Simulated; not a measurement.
# YbAs (Fm-3m): phonon-mediated transition temperature, part 2 of 2

Wanted: λ, ω_log and Tc of YbAs (Fm-3m). The cell shown first is a relaxed one, from steps not shown here.

DFT PBE, scalar-relativistic, plane waves, PAW; PAW set soft_1.

So far, coupling constant λ: step 2 (electron–phonon run: q 3×3×3, k 9×9×9, scattering 12×12×12) 0.164; step 3 (k-mesh 12×12×12, scattering mesh 16×16×16, q mesh 4×4×4) 0.164. Also log mean phonon energy ħω_log (meV): step 2 12.9; step 3 12.4.

## 4. Electron–phonon run: q 4×4×4, k 16×16×16, scattering 24×24×24

The next rung changes the k mesh of the density and its response; the scattering mesh, which samples the Fermi surface.

File input.yaml:

```yaml
crystal:
  lattice:
    - [0.0, 2.9027592354, 2.9027592354]
    - [2.9027592354, 0.0, 2.9027592354]
    - [2.9027592354, 2.9027592354, 0.0]
  atoms:
    - { symbol: Yb, position: [0.0, 0.0, 0.0] }
    - { symbol: As, position: [0.5, 0.5, 0.5] }
kpoints:
  mp_grid: { grid: [16, 16, 16] }
hamiltonian:
  xc: pbe
  pseudopotentials: { kind: paw, paw: { folder: soft_1 } }
scf:
  occupations: { method: methfessel_paxton, width: 0.2 }
output:
  eigenvalues: true
phonons:
  method: dfpt
  qmesh: [4, 4, 4]
  temperatures: { t_max: 1000, t_step: 50 }
  qpath:
    path:
      - [[0.0, 0.0, 0.0], [0.5, 0.0, 0.5], [0.625, 0.25, 0.625]]
      - [[0.375, 0.375, 0.75], [0.0, 0.0, 0.0], [0.5, 0.5, 0.5], [0.5, 0.25, 0.75], [0.5, 0.0, 0.5]]
    npoints: 6
  electrical_resistivity:
    mesh: [24, 24, 24]
    temperatures: [20.0, 50.0, 80.0, 100.0, 150.0, 200.0, 273.0, 300.0, 400.0, 500.0, 600.0, 800.0]
  superconductivity: { mesh: [24, 24, 24] }
```

Started as:

```sh
dft run input.yaml --threads 16 --pin off --max-ram 92160MiB --backend cuda --events-out ev --progress --plain --runs-dir out --max-vram 78GiB
```

Numbers of over 12 decimals in the logs are rounded to 6 here.

The program printed:

```text
[...]
Crystal: 2 atoms, lattice volume = 48.917 Å³
Basis set: ecut = 420 eV, 941 PW (Γ), exchange–correlation on 60×60×60 points (8 copies of the dense FFT grid, shifted against one another)
Bands: 24, of which v1, the nominal top of the filled ones, is band 20 counted from 1 (19 counted from 0)
Symmetry: 48 space group operations
k-points: 145 of 4096
[...]
SCF iter   1: F=—  HF=-18654.223445 eV  |F-HF|=—  |Δ(HF+E_count)|=         —  Δρ=1.02e-1  dr2=5.03e0  ethr=3.10e-3  ⟨swp⟩=5.3  Hψ=16310  notcnv=0
[...]
SCF iter   2: F=—  HF=-18653.814731 eV  |F-HF|=—  |Δ(HF+E_count)|=   4.09e-1  S|Δr|=    0.00e0  Δρ=3.45e-2  dr2=7.57e-1  ethr=3.10e-3  ⟨swp⟩=2.9  Hψ=6631  notcnv=0
[...]
SCF iter  15: F=-18653.726479 eV  HF=-18653.726479 eV  |F-HF|=0.00e0  |Δ(HF+E_count)|=    0.00e0  S|Δr|=    0.00e0  Δρ=4.55e-8  dr2=7.08e-13  ethr=1.00e-12  ⟨swp⟩=8.0  Hψ=23274  notcnv=0
SCF 1 converged in 15 iterations: F = -18653.726479 eV  dr2 = 7.08e-13
[...]
SCF iter   1: F=—  HF=-18654.223445 eV  |F-HF|=—  |Δ(HF+E_count)|=         —  Δρ=1.02e-1  dr2=5.03e0  ethr=3.10e-3  ⟨swp⟩=5.3  Hψ=16310  notcnv=0
[...]
SCF 2 converged in 15 iterations: F = -18653.726479 eV  dr2 = 7.12e-13
[...]
SCF converged after 15 iterations
[...]
not converged in the mesh (λ_tr; the resistivity at 20 K by 5.81 %; the resistivity at 50 K by 3.26 %; the resistivity at 80 K by 3.20 %; the resistivity at 100 K by 3.25 %; the resistivity at 150 K by 3.35 %; the resistivity at 200 K by 3.41 %; the resistivity at 273 K by 3.47 %; the resistivity at 300 K by 3.49 %; the resistivity at 400 K by 3.56 %; the resistivity at 500 K by 3.66 %; the resistivity at 600 K by  [...]
  vibrations of 64 cells: unjudged by the run; compare a larger repeat
[...]
--- Superconductivity: potentials and phonons of a 4×4×4 supercell ---
           mesh         λ    ħω_log (meV)  μ* declared at (meV)
       24×24×24    0.1649          12.355               14.697
       12×12×12    0.1649          12.442               14.746
          6×6×6    0.1189          12.667               14.737
  λ by the species' shares of the modes' patterns: Yb 0.0752, As 0.0897
[...]
0.08      0.000         0.000    none_found    none_found    none_found    none_found     none_found
      0.10      0.000         0.000    none_found    none_found    none_found    none_found     none_found
      0.12      0.000         0.000    none_found    none_found    none_found    none_found     none_found
      0.13      0.000         0.000    none_found    none_found    none_found    none_found     none_found
      0.14      0.000         0.000    none_found    none_found    none_found    none_found     none_found
      0.16          -             -    none_found    none_found    none_found    none_found     none_found
      0.20          -             -    none_found    none_found    none_found    none_found     none_found
  none_found: no transition down to 0.1 K
[...]
converged in the mesh: between neighbouring meshes, the two finest first, λ moves by 0.01 % and 27.91 % and the anisotropic transition temperature over the full bandwidth at μ* = 0.13 by nothing (neither mesh has one) and nothing (neither mesh has one); converged means that the two finest part by at most 2.00 % and 5.00 %
  vibrations of 64 cells: unjudged by the run; compare a larger repeat
[...]
```

It took 2.4 min on 1 × NVIDIA GB200 with 16 threads of Arm Neoverse V2, shared host; peak memory 39 GiB; 26 min of CPU time.

This step gave:

| Property | Result |
| --- | --- |
| zero-point energy | 0.04190 eV/cell |
| highest frequency, solved or plainly interpolated | 165.2 cm⁻¹ |
| resistivity at 300 K | 12.26 μΩ cm |
| coupling constant λ | 0.1649 |
| density of states at the Fermi level | 1.732 states/eV a spin and cell |
| transport coupling constant λ_tr | 0.1797, 0.1797, 0.1797 (xx, yy, zz) |
| Drude plasma energy | 4.001, 4.001, 4.001 eV (xx, yy, zz) |
| resistivity times mean free path | 9.252, 9.252, 9.252 × 10⁻¹⁶ Ω m² (xx, yy, zz) |
| coupling λ by branch | 0.0314, 0.0246, 0.0205, 0.0406, 0.0277, 0.0201 (branches by rank of frequency) |

An empty cell: under 1 mK by a formula, or no transition down to the floor of the Eliashberg search. Transition temperatures:

```
  μ*  McMillan Tc (K)  Allen–Dynes Tc (K)
0.08                -                   -
 0.1                -                   -
0.12                -                   -
0.13                -                   -
0.14                -                   -
0.16                -                   -
 0.2                -                   -
```

The Eliashberg function α²F has structure finer than the step of the table below, so its rows give means over 0.5 meV, whole bins alone (the curve runs from 0.08 to 20.4 meV). Peaks (meV: height): α²F 9.52: 0.0678, 16.56: 0.226, 19.76: 0.550; α²F tr 12.40: 0.0905, 16.56: 0.313, 17.52: 0.259, 19.76: 0.465.

Table of Eliashberg function α²F by phonon energy; means over each step:

```
phonon energy (meV)      α²F   α²F tr
                0.5   2.5e-5        0
                1.0   4.0e-4   5.8e-5
                1.5  0.00109   2.0e-4
                2.0  0.00196   5.4e-4
                2.5  0.00289  0.00117
                3.0  0.00382  0.00229
                3.5  0.00478  0.00369
                4.0  0.00566  0.00488
                4.5  0.00636  0.00573
                5.0  0.00712  0.00652
                5.5  0.00836  0.00772
                6.0   0.0106  0.00949
                6.5   0.0142   0.0122
                7.0   0.0243   0.0200
                7.5   0.0423   0.0350
                8.0   0.0456   0.0418
                8.5   0.0496   0.0504
                9.0   0.0540   0.0602
                9.5   0.0586   0.0670
               10.0   0.0536   0.0612
               10.5   0.0504   0.0605
               11.0   0.0471   0.0590
               11.5   0.0349   0.0399
               12.0   0.0553   0.0707
               12.5   0.0501   0.0708
               13.0   0.0216   0.0340
               13.5  0.00500  0.00895
               14.0   1.9e-4   3.6e-4
               14.5        0        0
               15.0        0        0
               15.5        0        0
               16.0   0.0340   0.0454
               16.5    0.199    0.271
               17.0    0.179    0.228
               17.5    0.181    0.225
               18.0    0.179    0.215
               18.5    0.177    0.207
               19.0    0.188    0.196
               19.5    0.298    0.272
               20.0    0.163    0.141
```

The Eliashberg function α²F has structure finer than the step of the table below, so its rows give means over 1 meV, whole bins alone (the curve runs from 0.08 to 20.4 meV). Peaks (meV: height): α²F 9.5: 0.0678, 16.6: 0.226, 19.8: 0.550; Yb 9.5: 0.0533, 12.4: 0.0603, 19.8: 0.154; As 16.6: 0.214, 19.8: 0.396.

The Eliashberg function α²F by phonon energy; means over each step:

```
phonon energy (meV)      α²F       Yb       As
                  1   4.2e-4   2.9e-4   1.3e-4
                  2  0.00198  0.00136   5.9e-4
                  3  0.00384  0.00266  0.00116
                  4  0.00562  0.00392  0.00169
                  5  0.00718  0.00506  0.00211
                  6   0.0107  0.00765  0.00305
                  7   0.0262   0.0191  0.00715
                  8   0.0458   0.0340   0.0119
                  9   0.0545   0.0418   0.0127
                 10   0.0540   0.0442  0.00982
                 11   0.0439   0.0385  0.00540
                 12   0.0520   0.0472  0.00478
                 13   0.0230   0.0213  0.00164
                 14   8.2e-4   7.7e-4   3.9e-5
                 15        0        0        0
                 16   0.0655  0.00227   0.0632
                 17    0.183   0.0165    0.167
                 18    0.182   0.0267    0.155
                 19    0.197   0.0456    0.151
```

## 5. Summary of results

```
meshes                        : q 4×4×4, k 16×16×16, scattering 24×24×24
coupling constant λ           : 0.165
log mean phonon energy ħω_log : 12.4 meV
```

In words: In the last run (PBE, q 4×4×4, k 16×16×16, scattering 24×24×24), with λ = 0.16 and ħω_log = 12.4 meV, Tc at μ* = 0.13 is under 1 mK by the formulas. In that run Allen and Dynes's formula gives no transition above 0.05 K at μ* = 0.10 or more. The run's transport test calls it not converged in the mesh; ρ(300 K) moves by 3 % in the component that moves most. Over the runs, λ takes the values 0.164, 0.164 and 0.165, in the order shown. In this family the pairing and the mass enhancement may come from spin or valence fluctuations and not from phonons. μ* is a typed number, phonons are harmonic, and spin fluctuations are left out; with λ this near or under μ*(1 + 0.62 λ), the formulas give Tc only to its order of magnitude, or none.

[Logs are printed without paths, hosts, clocks, repeated set-up lines and the standing remarks that a program may print on its own settings, such as how far it seeks lower states.]

[Hosts, paths, dates, database ids (printed as entryN), source tags and the programs' standing remarks are cut or masked in the printed files.]
